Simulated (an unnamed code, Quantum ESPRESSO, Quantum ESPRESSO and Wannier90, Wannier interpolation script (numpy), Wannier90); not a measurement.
## Spin Hall response of BiSb

How well does BiSb turn a charge current into a spin current?

Method: PBE, plane waves, spinors with spin–orbit coupling; Wannier interpolation, in Quantum ESPRESSO and Wannier90.

Report form: the programs' logs are mostly left out.

## 1. Set-up

Symmetry: R3m, No. 160, trigonal system. Conventional cell: a = 4.453 Å, b = 4.453 Å, c = 11.925 Å, α = 90.00°, β = 90.00°, γ = 120.00°. Nearest to Sb lie 3 Bi at 3.01 Å. Nearest to Bi lie 3 Sb at 3.01 Å. Farther neighbours are not listed.

The cell is taken from the Materials Project. The cell comes from a database of computed structures and need not be a phase that has been made.

## 2. SCF on spinors

Without spin–orbit coupling the spin Hall conductivity of a non-magnetic crystal vanishes, so the run uses two-component states. It also sets the energy scale for the windows of the Wannier step.

Input file scf.in:

```
&control
  calculation = 'scf', prefix = 'w', outdir = './tmp', pseudo_dir = './pseudo'
/
&system
  ibrav = 0, nat = 2, ntyp = 2
  ecutwfc = 68
  occupations = 'smearing', smearing = 'mp', degauss = 0.009996
  nbnd = 39
  noncolin = .true., lspinorb = .true.
/
&electrons
  conv_thr = 1e-09, mixing_beta = 0.7, mixing_mode = 'plain', electron_maxstep = 100
/
CELL_PARAMETERS angstrom
 2.22629564 1.28535239 3.97514957
 -2.22629564 1.28535239 3.97514957
 0.00000000 -2.57070477 3.97514957
ATOMIC_SPECIES
 Sb 1.0 Sb.upf
 Bi 1.0 Bi.upf
ATOMIC_POSITIONS crystal
 Sb 0.76803116 0.76803116 0.76803116
 Bi 0.23196749 0.23196749 0.23196749
K_POINTS automatic
 6 6 6 0 0 0
```

Started as:

```sh
$ OMP_NUM_THREADS=1 mpirun -n 2 pw.x -nk 2 -in scf.in > scf.out
```

It took 84 s on 2 MPI ranks of Arm Neoverse V2, shared host.

Read from the output:

```yaml
fermi_energy: 9.414 eV
```

The run, held to time reversal, converged; its Fermi energy lies at 9.41 eV on this program's zero.

## 3. Reference path

A path that lies mostly off the mesh serves as the test of the interpolation.

Input file bands.in:

```
&control
  calculation = 'bands', prefix = 'w', outdir = './tmp', pseudo_dir = './pseudo', verbosity = 'low'
/
&system
  ibrav = 0, nat = 2, ntyp = 2
  ecutwfc = 68
  occupations = 'smearing', smearing = 'mp', degauss = 0.009996
  nbnd = 39
  noncolin = .true., lspinorb = .true.
/
&electrons
  conv_thr = 1e-09, mixing_beta = 0.7, mixing_mode = 'plain', electron_maxstep = 100, diago_full_acc = .true.
/
CELL_PARAMETERS angstrom
 2.22629564 1.28535239 3.97514957
 -2.22629564 1.28535239 3.97514957
 0.00000000 -2.57070477 3.97514957
ATOMIC_SPECIES
 Sb 1.0 Sb.upf
 Bi 1.0 Bi.upf
ATOMIC_POSITIONS crystal
 Sb 0.76803116 0.76803116 0.76803116
 Bi 0.23196749 0.23196749 0.23196749
K_POINTS crystal_b
6
 0.00000000 0.00000000 0.00000000 10
 0.50000000 0.50000000 0.50000000 10
 0.76363118 0.23636882 0.50000000 10
 0.50000000 -0.23636882 0.23636882 10
 0.50000000 -0.00000000 0.00000000 10
 0.00000000 0.00000000 0.00000000 10
```

Started as:

```sh
$ OMP_NUM_THREADS=1 mpirun -n 2 pw.x -nk 2 -in bands.in > bands.out
```

It took 2 min on 2 MPI ranks; 4 min of CPU time.

## 4. States on the Wannier mesh

This interface needs every point of a uniform mesh, without symmetry, and many empty states for the outer window.

Input file nscf.in:

```
&control
  calculation = 'nscf', prefix = 'w', outdir = './tmp', pseudo_dir = './pseudo', verbosity = 'low'
/
&system
  ibrav = 0, nat = 2, ntyp = 2
  ecutwfc = 68
  occupations = 'smearing', smearing = 'mp', degauss = 0.009996
  nbnd = 46
  noncolin = .true., lspinorb = .true.
  nosym = .true., noinv = .true.
/
&electrons
  conv_thr = 1e-09, mixing_beta = 0.7, mixing_mode = 'plain', electron_maxstep = 100, diago_full_acc = .true.
/
CELL_PARAMETERS angstrom
 2.22629564 1.28535239 3.97514957
 -2.22629564 1.28535239 3.97514957
 0.00000000 -2.57070477 3.97514957
ATOMIC_SPECIES
 Sb 1.0 Sb.upf
 Bi 1.0 Bi.upf
ATOMIC_POSITIONS crystal
 Sb 0.76803116 0.76803116 0.76803116
 Bi 0.23196749 0.23196749 0.23196749
K_POINTS crystal
64
 0.0000000000 0.0000000000 0.0000000000 0.01562500
 0.0000000000 0.0000000000 0.2500000000 0.01562500
 0.0000000000 0.0000000000 0.5000000000 0.01562500
 ... (the rest of the uniform mesh)
```

Started as:

```sh
$ OMP_NUM_THREADS=1 mpirun -n 2 pw.x -nk 2 -in nscf.in > nscf.out
```

The job ended after 3.4 min (2 MPI ranks).

## 5. Overlaps, projections and spin matrices

Overlaps between neighbouring points give spreads and the position operator; the spin matrices serve the spin current.

Input file pw2wan.in:

```
&inputpp
  outdir = './tmp', prefix = 'w', seedname = 'w'
  write_mmn = .true., write_amn = .true., write_spn = .true., spn_formatted = .true.
/
```

Started as:

```sh
$ OMP_NUM_THREADS=1 mpirun -n 2 pw2wannier90.x -in pw2wan.in > pw2wannier90.out
```

It took 30 s on 2 MPI ranks.

## 6. Wannier90

The subspace is chosen for smoothness across the zone with the frozen states kept; with no localisation steps the functions are the projections of the trial orbitals on that subspace.

Input file w.win:

```
num_wann = 16
num_bands = 26
exclude_bands = 1-20
dis_win_max = 16.26
dis_froz_max = 10.56
dis_num_iter = 100
dis_conv_tol = 1e-7
dis_mix_ratio = 0.8
num_iter = 0
conv_tol = 1e-6
conv_window = 4
num_print_cycles = 50
guiding_centres = true
spinors = true
spn_formatted = true
write_u_matrices = true
begin projections
f=0.768031,0.768031,0.768031:s;p
f=0.231967,0.231967,0.231967:s;p
end projections
begin unit_cell_cart
ang
 2.22629564 1.28535239 3.97514957
 -2.22629564 1.28535239 3.97514957
 0.00000000 -2.57070477 3.97514957
end unit_cell_cart
begin atoms_frac
Sb 0.76803116 0.76803116 0.76803116
Bi 0.23196749 0.23196749 0.23196749
end atoms_frac
mp_grid = 4 4 4
begin kpoints
 0.0000000000 0.0000000000 0.0000000000
 0.0000000000 0.0000000000 0.2500000000
 0.0000000000 0.0000000000 0.5000000000
 ... (the rest of the uniform mesh)
end kpoints
```

Started as:

```sh
$ OMP_NUM_THREADS=1 mpirun -n 2 wannier90.x w > wannier90.out
```

Read from the output:

| Quantity | Value |
| --- | --- |
| gauge-invariant spread | 27.27 Å² |
| diagonal spread | 0.05401 Å² |
| off-diagonal spread | 11.83 Å² |
| total spread | 39.16 Å² |

## 7. Check of the interpolation

Before any sum the model is held against the path.

Input file w.win:

```
(the same file with)
geninterp = true
```

Started as:

```sh
$ OMP_NUM_THREADS=1 postw90.x w > geninterp.out
```

Wannier model against the run's bands. Electronic bands along the path, in eV, zero at the Fermi level; # counts the bands kept:

```tsv
point	#3	#4	#5	#6	#7	#8	#9	#10
Γ	-1.07	-1.07	-0.79	-0.79	1.59	1.59	3.14	3.14
halfway	-0.74	-0.74	-0.65	-0.64	0.86	0.86	2.15	2.15
T	-0.72	-0.72	-0.36	-0.36	0.34	0.34	1.20	1.20
halfway	-2.95	-2.50	-0.23	-0.14	0.41	0.69	3.29	3.72
H2	-4.04	-3.87	-0.67	-0.62	0.84	0.89	4.91	5.06
halfway	-2.97	-2.77	-2.17	-2.15	2.31	2.40	3.25	3.66
H0	-4.04	-3.87	-0.67	-0.62	0.84	0.88	4.91	5.06
halfway	-2.70	-2.22	-1.38	-1.29	0.49	0.56	2.70	3.13
L	-1.44	-1.44	-0.29	-0.29	-0.04	-0.04	0.72	0.72
halfway	-1.21	-1.21	-0.78	-0.72	0.76	0.82	1.71	2.07
Γ	-1.07	-1.07	-0.79	-0.79	1.59	1.59	3.14	3.14
```

The same for DFT:

```tsv
point	#3	#4	#5	#6	#7	#8	#9	#10
Γ	-1.07	-1.07	-0.79	-0.79	1.50	1.50	2.97	2.97
T	-0.72	-0.72	-0.36	-0.36	0.34	0.34	1.20	1.20
H2	-4.04	-3.87	-0.66	-0.61	0.85	0.89	4.50	4.72
H0	-4.04	-3.87	-0.66	-0.61	0.85	0.89	4.50	4.72
L	-1.44	-1.44	-0.29	-0.29	-0.04	-0.04	0.72	0.72
Γ	-1.07	-1.07	-0.79	-0.79	1.50	1.50	2.97	2.97
```

Read from the output:

```yaml
miss_along_the_path_near_the_fermi_energy_r_m_s: 0.0187 eV
miss_along_the_path_near_the_fermi_energy_largest: 0.0832 eV
```

## 8. Sums over the zone

Now the model is summed over the zone. Several meshes show the convergence; the finer ones use the symmetry of the state to skip equivalent points.

A script takes Wannier90's subspace and gauge as they are, with no iterations of its own, and reads the exact spin matrices. Pairs of states closer than 0.02 eV are damped in the spin and orbital sums (the key broadening serves the optics alone). Meshes are rounded to multiples of the Wannier mesh, and the results are averaged over the point group, which imposes its zeros and equalities. 

Input file berry.in:

```
seed = w
model = wannier90
reduce_mesh = true
fermi_energy = 9.41432
temperature = 300
threads = 2
electrons = 10
meshes = 28 28 28  56 56 56  84 84 84
outer_window = -3.31 16.26
frozen_window = -3.31 10.56
broadening = 0.2
plane = -0.5 -0.5 -0.0  1 0 0  0 1 0
plane_points = 61
node_window = 0.2
node_mesh = 14
```

Started as:

```sh
$ python berry.py berry.in
```

Run time: 33 s. Hardware: 2 threads; peak memory 0.13 GiB; 64 s of CPU time.

The model follows the run's bands within 1.15 eV of the Fermi energy to 19 meV r.m.s. and 83 meV at worst, inside the 50 and 400 meV that were set as limits.

On the meshes from coarse to fine the spin Hall component z:xy at 300 K reads 1097, 1116 and 1115 (hbar/e) S/cm. The last step changes it by under 1 %, so at the Fermi energy the sum has settled for this model.

T = 300 K, mesh [84, 84, 84]; the frozen window ends at +1.1 eV, and values beyond are untested. The spin Hall conductivity by shift of the Fermi energy, zero at the neutral filling; values in (hbar/e) S/cm:

```tsv
shift of the Fermi energy (eV)	z:xy	x:yz	y:zx
-1.50	418	352	122
-1.40	439	316	141
-1.30	517	293	173
-1.20	648	258	122
-1.10	814	146	54.5
-1.00	972	86.6	41.2
-0.90	1029	86.2	162
-0.80	1021	65.1	291
-0.65	874	151	396
-0.55	793	187	439
-0.45	766	249	459
-0.35	738	312	457
-0.25	734	352	457
-0.15	1061	504	413
-0.05	1187	694	514
0.00	1115	704	579
0.05	1048	691	643
0.15	1017	654	673
0.25	947	598	603
0.35	787	522	487
0.45	651	451	356
0.55	553	382	209
0.65	557	307	44.8
0.80	395	288	0.8
0.90	278	285	64.9
1.00	280	291	196
1.10	354	314	288
1.20	327	324	352
1.30	230	308	395
1.40	190	278	378
1.50	95.5	244	347
```

The orbital current is built from atom-centred L of all projected shells; its size, and at times its sign, hang on that choice and on the model.

T = 300 K, mesh [84, 84, 84]; the frozen window ends at +1.1 eV, and values beyond are untested. Orbital Hall conductivity against shift of the Fermi energy, zero at the neutral filling; values in (hbar/e) S/cm:

```tsv
shift of the Fermi energy (eV)	z:xy	x:yz	y:zx
-1.50	-91.4	580	100
-1.35	-130	547	-78.5
-1.20	-244	444	-255
-1.05	-233	165	-484
-0.95	-232	111	-490
-0.80	-311	343	-472
-0.65	-458	171	-415
-0.50	-545	11.1	-386
-0.35	-645	-77.2	-342
-0.20	-674	-137	-333
-0.05	-355	-148	-148
0.00	-327	-129	-103
0.05	-295	-106	-27.6
0.20	-278	-80.7	85.1
0.35	-208	-70.2	214
0.50	-126	-68.5	406
0.65	-16.5	-89.4	582
0.80	126	55	803
0.95	287	204	954
1.05	446	384	1103
1.20	516	535	1228
1.35	406	648	1158
1.50	354	719	1096
```

Sign(Ω) log10(1 + |Ω|/Å²), Ω along x of the filled states over k along [1.0, 0.0, 0.0] and k along [0.0, 1.0, 0.0].

Ten even steps from '_' (-1.27) to '@' (1.27), each cell a mean:
```
======================--::..__@@@@##**++++++++++++++++++====
======================--::..__@@@@##**++++++++++++++++======
++++++================--::..::%%@@%%**++++++++++========++++
++++++++++==========----::::--**%%%%**++++++==========++++++
++++++++++++========--------==**######++++++==========++++++
++++++++++++++++======----====++**####**++++========++++++++
++++++++++++++++++==========++++****####**++++++++++++++++++
++++++++++++**++++++========++++++****####****++++++++++++++
****************++++++++==++++++++++****########************
%%##########****++++++====++++++++++++********####%%%%%%%%%%
@@@@@@####**++++++==========++++++++++++++++++****##%%@@@@@@
______..::----==================++++++++++======--::::______
..........::::--------============++++======----::::::::::..
------------::::::::----==========++========----------------
==============----::::----======++++++++======--============
==================--::::----====++++++++++==================
========++++++++====--::::--==++++****++++++================
======++++++++++======::::::--++********++++++++============
======++++++++++======--....--**####****++++++++++==========
====++++++++==========--..__..##%%##**++++++++++++++++======
======================--::____@@%%##**++++++++++++++++++====
======================--::____@@%%##**++++++++++++++++++====
```
Columns: k along [1.0, 0.0, 0.0] from -0.5 to 0.5; rows upwards: k along [0.0, 1.0, 0.0] from -0.5 to 0.5.

Touching points found near the Fermi energy:

```tsv
k1	k2	k3	lower band of the model	E - EF (eV)	Chern number (0: line or unresolved)
-0.2756	-0.3521	-0.2756	9	-0.17	0
-0.3521	-0.2756	-0.2756	9	-0.17	0
-0.2756	-0.2756	-0.3521	9	-0.17	0
0.3953	0.2884	0.2884	9	-0.093	0
0.2884	0.3953	0.2884	9	-0.093	0
0.2884	0.2884	0.3953	9	-0.093	0
-0.408	-0.2019	-0.2019	9	-0.091	0
-0.2019	-0.2019	-0.408	9	-0.091	0
-0.2019	-0.408	-0.2019	9	-0.091	0
0.0833	0.4312	0.0833	11	0.15	0
0.4312	0.0833	0.0833	11	0.15	0
0.0833	0.0833	0.4312	11	0.15	0
-0.0597	-0.0597	-0.4339	11	0.072	0
-0.4339	-0.0597	-0.0597	11	0.072	0
-0.0597	-0.4339	-0.0597	11	0.072	0
0.4931	0.0127	0.0127	11	-0.032	0
0.0127	0.0127	0.4931	11	-0.032	0
0.0127	0.4931	0.0127	11	-0.032	0
```

## 9. Spin Hall conductivity by postw90

postw90 gives one component by its own formula, as a check of size and sign.

Input file w.win:

```
(the same file with)
berry = true
berry_task = shc
shc_method = qiao
berry_kmesh = 28 28 28
shc_alpha = 3
shc_beta = 1
shc_gamma = 2
kubo_adpt_smr = false
kubo_smr_fixed_en_width = 0.1
fermi_energy_min = 8.4143
fermi_energy_max = 10.4143
fermi_energy_step = 0.1
```

Started as:

```sh
$ OMP_NUM_THREADS=1 mpirun -n 2 postw90.x w > shc.out
```

T = 0 K, mesh [28, 28, 28]; the frozen window ends at +1.1 eV, and values beyond are untested. Spin Hall conductivity, y:zx against shift of the Fermi energy, zero at the Fermi energy typed for the model:

```tsv
shift of the Fermi energy (eV)	spin Hall conductivity, y:zx ((hbar/e) S/cm)
-1.000	271
-0.900	386
-0.800	510
-0.700	602
-0.600	608
-0.500	686
-0.400	783
-0.300	790
-0.200	830
-0.100	817
0.000	850
0.100	986
0.200	959
0.300	812
0.400	840
0.500	661
0.600	520
0.700	341
0.800	236
0.900	210
1.000	310
```

The scan is centred on the Fermi energy typed for the model. At zero temperature and on this coarse mesh it is a rough check: at zero shift it gives 850, and the dense sum at 300 K gave 579 for this component. The two also damp close pairs of states differently (0.1 and 0.02 eV), which matters where spin–orbit splittings are that small.

## 10. By hand

The volume an atom is 34.13 Å³, and its cube root, d = 3.24 Å, serves as a length scale. One conductance quantum over that length gives (e²/h)/d = 3.874×10⁻⁵ S / 3.24×10⁻⁸ cm = 1196 S/cm. The computed 1115 (ħ/e) × S/cm is 0.93 of that. For a sample with a resistivity of 50 μΩ cm (σ = 2×10⁴ S/cm, a value assumed for the example) the spin Hall angle, θ = (2e/ħ) σ_s/σ, would be 2 × 1115/20000 = 11 %; authors who leave out the factor 2 quote half of that.

## 11. Summary of results

```json
{
  "spin Hall conductivity z:xy (spin:current,field) at 300 K": "1115 (hbar/e) S/cm",
  "orbital Hall conductivity z:xy at 300 K, atom-centred L of all projected shells": "-327 (hbar/e) S/cm",
  "Wannier functions": "16, miss along the path 19 meV r.m.s. near the Fermi energy"
}
```

What this shows: The spin Hall conductivity z:xy is 1115 (hbar/e) S/cm, a sizeable value. Within ±0.9 eV this spin Hall component is largest in size, about 1187, with the Fermi energy shifted by -0.05 eV; away from zero shift the mesh wasn't checked. The curvature on the map reaches about 40 Å². Only the intrinsic part is computed; wherever there are carriers, scattering adds side-jump and skew parts of either sign. The cell comes from a database of computed structures and need not be a phase that has been made.

[Logs and program files are shortened in this print: banners, set-up blocks, solver, clock and traceback lines can be left out without a mark of their own.]

[Logs are printed without paths, hosts, clocks, repeated set-up lines and the standing remarks that a program may print on its own settings, such as how far it seeks lower states.]

[Hosts, paths, dates, database ids (printed as entryN), source tags and the programs' standing remarks are cut or masked in the printed files.]

[Where a cell is said to come from a database of computed structures, the database is the Materials Project.]

[Lattice constants of own cells that a recipe calls measured were typed without a cited source.]

[This study's Quantum ESPRESSO runs used version 7.5.]
